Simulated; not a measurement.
## LaC2 (I4/mmm) as a reference phase

Symmetry: I4/mmm, No. 139, tetragonal system. Conventional cell: a = 3.892 Å, b = 3.892 Å, c = 6.529 Å, α = 90.00°, β = 90.00°, γ = 90.00°. Nearest to La lie 10 C at 2.62 to 2.83 Å. Nearest to C lie 1 C at 1.29 Å and 5 La at 2.62 to 2.83 Å. Farther neighbours are not listed.

```xyz
3
Lattice="-1.9460 1.9460 3.2644 1.9460 -1.9460 3.2644 1.9460 1.9460 -3.2644" Properties=species:S:1:pos:R:3 pbc="T T T"
La    0.0000    0.0000    0.0000
C     0.0000    0.0000    2.6175
C     0.0000    0.0000    3.9112
```

```yaml
method: plane-wave PAW DFT, PBEsol; relaxation of a reference phase for chemical potentials; PAW set soft_1
program: unnamed code
settings: cutoff 420 eV, 14×14×14 k-mesh, smearing width 0.05 eV, PAW set soft 1
cost: 1 run, 21 s in all on 4 threads of Arm Neoverse V1, shared host (the runs of this entry)
formation_energy_from_la_dhcp_and_c_diamond: -0.142 eV/atom
volume_per_atom_start_and_end: 17.09 and 16.48 Å³
cell_vectors_at_the_end_lengths: 4.270, 4.270, 4.270 Å
```

The cell shrank by 3.5 % in volume. First to last step the energy falls by 0.020 eV, across changes of basis; the largest move, 0.006 Å, is that of C2 and 1 other atom alike.

[Logs are printed without paths, hosts, clocks, repeated set-up lines and the standing remarks that a program may print on its own settings, such as how far it seeks lower states.]

[Hosts, paths, dates, database ids (printed as entryN), source tags and the programs' standing remarks are cut or masked in the printed files.]
